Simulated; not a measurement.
**Preparing MgO (Fm-3m) as a host crystal**

Aim: the runs on the perfect crystal MgO (Fm-3m) that a defect calculation needs first.

Method: plane-wave PAW DFT, PBEsol; relaxation of the host's cell and atoms; PAW set soft_1, in the first sound run; inputs show where later runs differ.

**What experiment says.**

For MgO, rocksalt (polycrystalline end member, 300 K), “Disentangling orbital and spin exchange interactions for Co2+ on a rocksalt lattice” (2018, arxiv:1807.05012) gives, by powder X-ray diffraction: lattice constant a (cubic cell parameter) 4.2118 ± 0.0001 Å [room-temperature value].

For MgO, rocksalt (wedged single crystal slab, 295 K), “Infrared Optical Properties of Ferropericlase (Mg1-xFexO): Experiment and Theory” (2007, arxiv:0704.2267) gives, by infrared reflectance, oscillator fit: ε∞ (high-frequency dielectric constant) 2.95 ± 0.1.

## Step 1: Starting point

It takes space group Fm-3m (No. 225, cubic). Conventional cell: a = 4.194 Å, b = 4.194 Å, c = 4.194 Å, α = 90.00°, β = 90.00°, γ = 90.00°. Nearest to Mg lie 6 O at 2.10 Å. Nearest to O lie 6 Mg at 2.10 Å. Farther neighbours and most contacts between anions are not listed.

## Step 2: Host cell relaxation

Lattice and positions are set free, within the symmetry that the program keeps.

cell/input.yaml reads:

```yaml
crystal:
  lattice:
    - [0.0, 2.0970014, 2.0970014]
    - [2.0970014, 0.0, 2.0970014]
    - [2.0970014, 2.0970014, 0.0]
  atoms:
    - { symbol: Mg, position: [0.0, 0.0, 0.0] }
    - { symbol: O, position: [0.5, 0.5, 0.5] }
basis:
  ecutwfc: 420
  xc_grid: 2
hamiltonian:
  xc: pbesol
  pseudopotentials: { kind: paw, paw: { folder: soft_1 }, xc_functional: pbe }
kpoints:
  mp_grid: { grid: [11, 11, 11] }
scf:
  occupations: { method: fixed }
  max_iter: 100
relax:
  f_tol: 0.005
  max_steps: 60
  cell: {}
output:
  forces: true
  stress: true
checkpoint:
  write: "../cell.run"
  compress: false
  write_wavefunctions: false
  write_every: 100000
```

Started as:

```console
> dft run input.yaml --threads 32 --pin off --max-ram 84787MiB --backend cpu --events-out ev --progress --plain --runs-dir out
```

Numbers of over 12 decimals in the logs are rounded to 6 here.

Log:

```text
[... repeated set-up lines and file paths are left out, and long positions are rounded to six places ...]
Engine: dft, aarch64-unknown-linux-gnu
Pseudopotentials: kind: paw
Pseudopotential: Mg, paw, valence charge 10, recommended cutoff 420 eV (normal), soft_1/Mg.paw
Pseudopotential: O, paw, valence charge 6, recommended cutoff 420 eV (normal), soft_1/O.paw
Functional definition: PBEsol
  exchange = pbesol_x
  correlation = pbesol_c
Crystal: 2 atoms, lattice volume = 18.443 Å³
Basis set: ecut = 420 eV, 339 PW (Γ), exchange–correlation on 40×40×40 points (8 copies of the dense FFT grid, shifted against one another)
Bands: 12, of which v1, the nominal top of the filled ones, is band 8 counted from 1 (7 counted from 0)
Symmetry: 48 space group operations
Space group: Fm-3m (ITA 225), of the structure as read, at distance tolerance 2.6e-5 Å
k-points: 56 of 1331
Non-local potential: Mg, projectors of the file, l = 0: 3, l = 1: 2, l = 2: 1
Non-local potential: O, projectors of the file, l = 0: 2, l = 1: 2, l = 2: 1
PAW form: soft (Blöchl's): semilocal exchange-correlation on the pseudo side does not see the compensation charge
PAW frozen core: Mg, regenerated for the run's functional, and the local potential with it (the file was generated under x = pbe(κ = 0.804, μ = 0.219515), c = pbe(β = 0.066725))
PAW frozen core: O, regenerated for the run's functional, and the local potential with it (the file was generated under x = pbe(κ = 0.804, μ = 0.219515), c = pbe(β = 0.066725))
PAW one-centre angular grid: Mg, 110 points (default); XC on 64 Gauss nodes
PAW one-centre angular grid: O, 110 points (default); XC on 64 Gauss nodes
Initial density: superposition of atomic densities (chi_scale 0.1, normalization cell, long waves kept (reshape's long-wave potential 0.00 eV rms))
Initial wavefunctions: pseudopotential atomic-orbital guess
Functional: x = pbesol(κ = 0.804, μ = 0.123457), c = pbesol(β = 0.046)
SCF iter   1: F=—  HF=-2475.874434 eV  |Δ(HF+E_count)|=         —  Δρ=7.13e-2  dr2=4.70e-1  Hψ=3636
preconditioner: auto → none  [insulator: Δε(μ)=4.425 eV  Ē_g=18.344 eV  n_scr=8 (ndim 8)  ℏωp=24.5 eV  f_vac=0.000  ε∞_Penn≈2.8]
SCF iter   2: F=—  HF=-2475.834993 eV  |Δ(HF+E_count)|=   3.94e-2  Δρ=2.72e-2  dr2=8.35e-2  Hψ=1443
[...]
SCF iter   7: F=-2475.872195 eV  HF=-2475.872195 eV  |Δ(HF+E_count)|=   2.50e-7  Δρ=3.63e-6  dr2=9.06e-10  Hψ=2167
SCF 1 converged in 7 iterations: F = -2475.872195 eV  dr2 = 9.06e-10
  greatest PAW one-centre occupation: 1.000 electrons in one spin orbital (limit 2), on the Mg atom at site 0 (counted from 0), in its partial waves of l = 0
relax step   1: F+E_penalty+E_count = -2475.87219529 eV  Δ(F+E_penalty+E_count) = +0.000e0 eV  max|allowed force component| = 8.168e-30 eV/Å  Δτ_max = 0.0000 Å  P = +2.423 GPa  Ω = 18.443 Å³  (7 SCF iters, dr2 threshold 1.00e-7 eV, accepted)
[... the SCF cycles and remarks between the steps are left out from here to the last step ...]
relax step   2: F+E_penalty+E_count = -2475.87325534 eV  Δ(F+E_penalty+E_count) = -1.060e-3 eV  max|allowed force component| = 3.920e-30 eV/Å  Δτ_max = 0.0000 Å  P = +1.383 GPa  Ω = 18.556 Å³  energy of the carried Pulay correction = -2.804e-4 eV  (4 SCF iters, dr2 threshold 2.00e-7 eV, accepted)
relax step   3: F+E_penalty+E_count = -2475.87354527 eV  Δ(F+E_penalty+E_count) = -2.899e-4 eV  max|allowed force component| = 2.248e-29 eV/Å  Δτ_max = 0.0000 Å  P = +0.026 GPa  Ω = 18.708 Å³  energy of the carried Pulay correction = -6.555e-4 eV  (4 SCF iters, dr2 threshold 2.00e-7 eV, accepted)
relax step   4: F+E_penalty+E_count = -2475.87419241 eV  Δ(F+E_penalty+E_count) = -6.471e-4 eV  max|allowed force component| = 1.828e-29 eV/Å  Δτ_max = 0.0000 Å  P = +0.100 GPa  Ω = 18.708 Å³  stress off target by 1.00e-1 GPa  SCF on the basis re-selected at this cell (its energy is not comparable with the rows above)  (5 SCF iters)
relax step   5: F+E_penalty+E_count = -2475.87416753 eV  Δ(F+E_penalty+E_count) = +2.489e-5 eV  max|allowed force component| = 1.305e-29 eV/Å  Δτ_max = 0.0000 Å  P = +0.003 GPa  Ω = 18.719 Å³  energy of the carried Pulay correction = -2.853e-5 eV  (3 SCF iters, dr2 threshold 2.50e-8 eV, accepted)
iter 1 solved again at ethr=3.54e-8 eV; its pass at ethr=3.10e-3 eV (dr2=5.66e-6 eV) is discarded
SCF iter   1: F=—  HF=-2475.874187 eV  |Δ(HF+E_count)|=         —  Δρ=1.05e-5  dr2=1.02e-8  Hψ=5629
[...]
SCF iter   2: F=—  HF=-2475.874168 eV  |Δ(HF+E_count)|=   1.93e-5  Δρ=5.29e-6  dr2=2.07e-9  Hψ=1121
SCF iter   3: F=—  HF=-2475.874168 eV  |Δ(HF+E_count)|=   1.88e-9  Δρ=2.91e-6  dr2=1.16e-9  Hψ=1081
SCF iter   4: F=-2475.874168 eV  HF=-2475.874168 eV  |Δ(HF+E_count)|=  2.28e-10  Δρ=4.56e-7  dr2=1.64e-11  Hψ=3089
SCF 6 converged in 4 iterations: F = -2475.874168 eV  dr2 = 1.64e-11
relax step   6: F+E_penalty+E_count = -2475.87416753 eV  Δ(F+E_penalty+E_count) = -1.869e-9 eV  max|allowed force component| = 5.958e-30 eV/Å  Δτ_max = 0.0000 Å  P = +0.004 GPa  Ω = 18.719 Å³  stress off target by 4.24e-3 GPa  SCF on the basis re-selected at this cell (its energy is not comparable with the rows above)  (4 SCF iters)
basis re-selected at this cell: Δ(F+E_penalty+E_count) = -1.869e-9 eV, ΔP = +0.001 GPa vs the last step (what re-selecting the basis moved, of the pressure what is left beyond the Pulay correction that the steps carried, after the strain that the cell walked [...]
SCF converged after 4 iterations
Free energy (F): -2475.874168 eV
Harris-Foulkes:  -2475.874168 eV  (|F-HF|=1.32e-11)
Internal energy: -2475.874168 eV  (E = F + TS)
E sigma→0 (E₀):  -2475.874168 eV
Fermi energy:    7.909636 eV
--- Per-component energies (eV) ---
  E_band       = -293.695840
  E_kinetic    = 242.687159
  E_local      = -1692.713833  (includes V_loc(G=0)·N_el)
  E_nonlocal   = 247.638296
  E_hartree    = 560.567599
  E_xc         = -99.358357
  E_vxc        = -127.983681  (∫ρ·V_xc dr)
  E_paw        = -446.280896  (= ΣΔE_a)
  E_vpaw       = -84.459588  (= ΣTr[D̂ρ^β])
  E_aug_tail   = 0.000732  (compensation charges beyond the density's cutoff)
  E_ewald      = -1288.509016
  E_core_change = 0.094150  (= ΣΔE_core)
  E_smearing   = -0.000000  (= −TS)
  E_closure    = -0.000000  (closes the sum)
  Σ components = -2475.874168   (vs F -2475.874168, Δ=0.00e0)
--- Forces (eV/Å), atoms counted from 1 ---
  atom   1  Mg    -0.00000000     0.00000000     0.00000000
  atom   2  O      0.00000000    -0.00000000     0.00000000
  max |Σ_I F_I| component: 1.12e-29 eV/Å
--- Stress (GPa, compression-positive) ---
        0.004236      -0.000000      -0.000000
       -0.000000       0.004236      -0.000000
       -0.000000       0.000000       0.004236
  P = ⅓ Tr σ = 0.0042 GPa (0.042 kbar)
--- Relaxed structure (4 steps of the walk, 4 accepted, 2 SCFs on fresh bases) ---
  F+E_penalty+E_count = -2475.87416753 eV   max|allowed force component| = 5.958e-30 eV/Å   (the final SCF, on the basis selected at the relaxed cell)
  cell:  # Å, volume = 18.7194 Å³
    - [0, 2.107433, 2.107433]
    - [2.107433, 0, 2.107433]
    - [2.107433, 2.107433, 0]
  atoms:
    - { symbol: Mg, position: [0, 0, 0] }
    - { symbol: O, position: [0.5, 0.5, 0.5] }
```

It took 1.4 s on 32 threads of Arm Neoverse V2, shared host; peak memory 0.088 GiB; 9.9 s of CPU time.

Relaxation path:

```csv
step,energy less that of the first step (eV),largest force component (eV/Å),pressure (GPa),volume (Å³)
1,0.0000,0.0000,2.42,18.44
2,-0.0011,0.0000,1.38,18.56
3,-0.0014,0.0000,0.03,18.71
4,-0.0020,0.0000,0.10,18.71
5,-0.0020,0.0000,0.00,18.72
6*,-0.0020,0.0000,0.00,18.72
```

Relaxation steps marked * repeat the geometry before them on a plane-wave basis chosen anew for their cell, so energy and pressure can jump there. The log counts 2 steps on a newly chosen plane-wave basis, not all of them marked here; energy and pressure can jump at such steps.

Forces are held to the 48 operations that the run works with; a distortion that breaks them can't arise in this run.

```csv
"conventional cell, symmetrised",before,after,change
a (Å),4.194,4.215,+0.5 %
b (Å),4.194,4.215,+0.5 %
c (Å),4.194,4.215,+0.5 %
volume (Å³/atom),9.22,9.36,+1.5 %
```

Final coordinates:

```
Mg O
1.0
     0.00000    2.10743    2.10743
     2.10743    0.00000    2.10743
     2.10743    2.10743    0.00000
Mg O
1 1
Cartesian
  0.0000 0.0000 0.0000
  2.1074 2.1074 2.1074
```

This step gave:

| Property | Result |
| --- | --- |
| pressure | 0.004236 GPa |

The relaxation ends with a pressure of 0.00 GPa.

## Step 3: Dielectric tensors of the host

The response to a uniform electric field gives the electronic dielectric tensor.

This step: plane-wave PAW DFPT, PBEsol; dielectric tensors, Born charges and zone-centre modes of the host; PAW set soft_1.

eps/input.yaml reads:

```yaml
crystal:
  lattice:
    - [0.0, 2.1074328461, 2.1074328461]
    - [2.1074328461, 0.0, 2.1074328461]
    - [2.1074328461, 2.1074328461, 0.0]
  atoms:
    - { symbol: Mg, position: [0.0, 0.0, 0.0] }
    - { symbol: O, position: [0.5, 0.5, 0.5] }
basis:
  ecutwfc: 420
hamiltonian:
  xc: pbesol
  pseudopotentials: { kind: paw, paw: { folder: soft_1 }, xc_functional: pbe }
kpoints:
  mp_grid: { grid: [10, 10, 10] }
scf:
  occupations: { method: fixed }
  max_iter: 100
phonons:
  method: dfpt
  dielectric: true
  rigid_motions: translations
```

Log:

```text
[...]
Crystal: 2 atoms, lattice volume = 18.719 Å³
Basis set: ecut = 420 eV, 339 PW (Γ), exchange–correlation on 40×40×40 points (8 copies of the dense FFT grid, shifted against one another)
Bands: 12, of which v1, the nominal top of the filled ones, is band 8 counted from 1 (7 counted from 0)
Symmetry: 48 space group operations
k-points: 102 of 1000 (irreducible under 8 space group operations, time reversal used)
[...]
SCF iter   1: F=—  HF=-2475.879290 eV  |Δ(HF+E_count)|=         —  Δρ=7.14e-2  dr2=4.76e-1  Hψ=6588
[...]
SCF iter   8: F=-2475.874204 eV  HF=-2475.874204 eV  |Δ(HF+E_count)|=  5.42e-10  Δρ=2.35e-7  dr2=5.92e-12  Hψ=6652
SCF 1 converged in 8 iterations: F = -2475.874204 eV  dr2 = 5.92e-12
[...]
NSCF: frozen V_eff on 2 k-points
DFPT response loops at Γ: preconditioner auto → none (the input reference at scf.mixing.eps_inf says where Resta's filter doesn't serve); β = 0.50; Broyden in place of MSR1
SCF converged after 8 iterations
Free energy (F): -2475.874204 eV
[...]
Internal energy: -2475.874204 eV  (E = F + TS)
E sigma→0 (E₀):  -2475.874204 eV
Fermi energy:    7.909654 eV
[...]
--- Band table (eV; the first three rows and the last of 102) ---
  k-point 0: bands = [... 4 lower, -9.2703, 7.9097, 7.9097, 7.9097, 12.5307, 23.5497, 23.5497, 23.5497]
  k-point 1: bands = [... 4 lower, -9.1593, 7.2485, 7.8420, 7.8420, 13.1640, 22.2787, 23.7874, 23.7874]
  [... further k-points left out ...]
--- Phonons (Γ-DFPT): 2 representative perturbations + reference, on 102 of 1000 k-points (Σ response iterations 7) ---
  k mesh reduced under 8 symmetry operations, with k and −k counted as one. Each operation leaves every solved perturbation unchanged. A smaller set is not considered because the run solves the response to a homogeneous field
  ASR residual: 1.593e-4 → 0.000e0 eV/Å²; symmetrization residual: 1.133e-6 eV/Å²
  ASR residual per site (eV/Å²): 1.18e-4 1.59e-4
  Γ frequencies (cm⁻¹): 0.00 0.00 0.00 387.21 387.21 387.21
  ε∞ (high-frequency dielectric tensor):
        3.244610    -0.000000     0.000000
        0.000000     3.244610    -0.000000
        0.000000     0.000000     3.244610
  ε⁰ (static dielectric tensor: ions relaxed, cell fixed):
       10.371950    -0.000000    -0.000000
        0.000000    10.371950    -0.000000
       -0.000000    -0.000000    10.371950
  ε⁰ − ε∞ (ionic part):
        7.127340     0.000000    -0.000000
        0.000000     7.127340    -0.000000
       -0.000000    -0.000000     7.127340
  softest optical mode at Γ: 387.21 cm⁻¹; the repairs (sum rule, projections) moved no ω² at Γ by more than (1.68 cm⁻¹)²
  Born effective charges Z* (e; rows j = field, columns β = displacement):
    site 0:
         1.98046    0.00000   -0.00000
         0.00000    1.98046    0.00000
         0.00000   -0.00000    1.98046
    site 1:
        -1.98046   -0.00000    0.00000
         0.00000   -1.98046   -0.00000
         0.00000    0.00000   -1.98046
  Z* charge neutrality: 8.203e-6 e pre-enforcement
  k-mesh period / interband length: 29.8 Å / 1.44 Å = 20.66 at k = (0.0000, 0.0000, 0.0000), direct gap 4.621 eV — 14 or more, which is no proof of convergence
  optical modes at Γ without the LO–TO term, one row a degenerate level:
      ω (cm⁻¹)  modes    IR ((D/Å)²/amu)
        387.21      3            28.1369
  optical modes at Γ + LO–TO along q̂ = [1.0000, 0.0000, 0.0000]:
      ω (cm⁻¹)  modes    IR ((D/Å)²/amu)
        387.21      2            18.7579
        692.30      1             9.3790
  optical modes at Γ + LO–TO along q̂ = [0.0000, 1.0000, 0.0000]:
      ω (cm⁻¹)  modes    IR ((D/Å)²/amu)
        387.21      2            18.7579
        692.30      1             9.3790
  optical modes at Γ + LO–TO along q̂ = [0.0000, 0.0000, 1.0000]:
      ω (cm⁻¹)  modes    IR ((D/Å)²/amu)
        387.21      2            18.7579
        692.30      1             9.3790
```

Elapsed: 1.8 s, on 32 threads; peak memory 0.1 GiB; 17 s of CPU time.

Electronic dielectric tensor:

```
3.24 0.00 0.00
0.00 3.24 0.00
0.00 0.00 3.24
```

Static dielectric tensor:

```
10.37  0.00  0.00
 0.00 10.37  0.00
 0.00  0.00 10.37
```

The electronic dielectric tensor is isotropic, 3.24. The static dielectric tensor is isotropic, 10.37.

## Step 4: Host on a dense mesh

This step: plane-wave PAW DFT, PBEsol; single point of the defect-free host, a test of the k-point sampling; PAW set soft_1.

dense/input.yaml reads:

```yaml
crystal:
  lattice:
    - [0.0, 2.1074328461, 2.1074328461]
    - [2.1074328461, 0.0, 2.1074328461]
    - [2.1074328461, 2.1074328461, 0.0]
  atoms:
    - { symbol: Mg, position: [0.0, 0.0, 0.0] }
    - { symbol: O, position: [0.5, 0.5, 0.5] }
basis:
  ecutwfc: 420
  xc_grid: 2
hamiltonian:
  xc: pbesol
  pseudopotentials: { kind: paw, paw: { folder: soft_1 }, xc_functional: pbe }
kpoints:
  mp_grid: { grid: [11, 11, 11] }
scf:
  occupations: { method: fermi_dirac, width: 0.01 }
  max_iter: 100
  lower_state_search: "off"
checkpoint:
  write: "../dense.run"
  compress: false
  write_wavefunctions: false
  write_every: 100000
```

Log:

```text
[...]
Crystal: 2 atoms, lattice volume = 18.719 Å³
Basis set: ecut = 420 eV, 339 PW (Γ), exchange–correlation on 40×40×40 points (8 copies of the dense FFT grid, shifted against one another)
Bands: 12, of which v1, the nominal top of the filled ones, is band 8 counted from 1 (7 counted from 0)
Symmetry: 48 space group operations
[...]
k-points: 56 of 1331
[...]
SCF iter   1: F=—  HF=-2475.877620 eV  |Δ(HF+E_count)|=         —  Δρ=7.13e-2  dr2=4.75e-1  Hψ=4101
[...]
SCF iter   6: F=-2475.874168 eV  HF=-2475.874168 eV  |Δ(HF+E_count)|=   3.00e-7  Δρ=7.00e-6  dr2=2.22e-9  Hψ=1527
SCF 1 converged in 6 iterations: F = -2475.874168 eV  dr2 = 2.22e-9
[...]
SCF converged after 6 iterations
Free energy (F): -2475.874168 eV
[...]
Internal energy: -2475.874168 eV  (E = F + TS)
E sigma→0 (E₀):  -2475.874168 eV
Fermi energy:    10.225763 eV
[...]
```

Elapsed: 0.27 s, on 32 threads; peak memory 0.088 GiB; 2.1 s of CPU time.

[end of part 1 of 2]

[Logs are printed without paths, hosts, clocks, repeated set-up lines and the standing remarks that a program may print on its own settings, such as how far it seeks lower states.]

[Hosts, paths, dates, database ids (printed as entryN), source tags and the programs' standing remarks are cut or masked in the printed files.]

[Runs of the host that timed out are not shown.]

[For some hosts the program warned that the k-mesh of the response run may be too coarse for force constants and the static dielectric constant; such warnings are not always shown.]
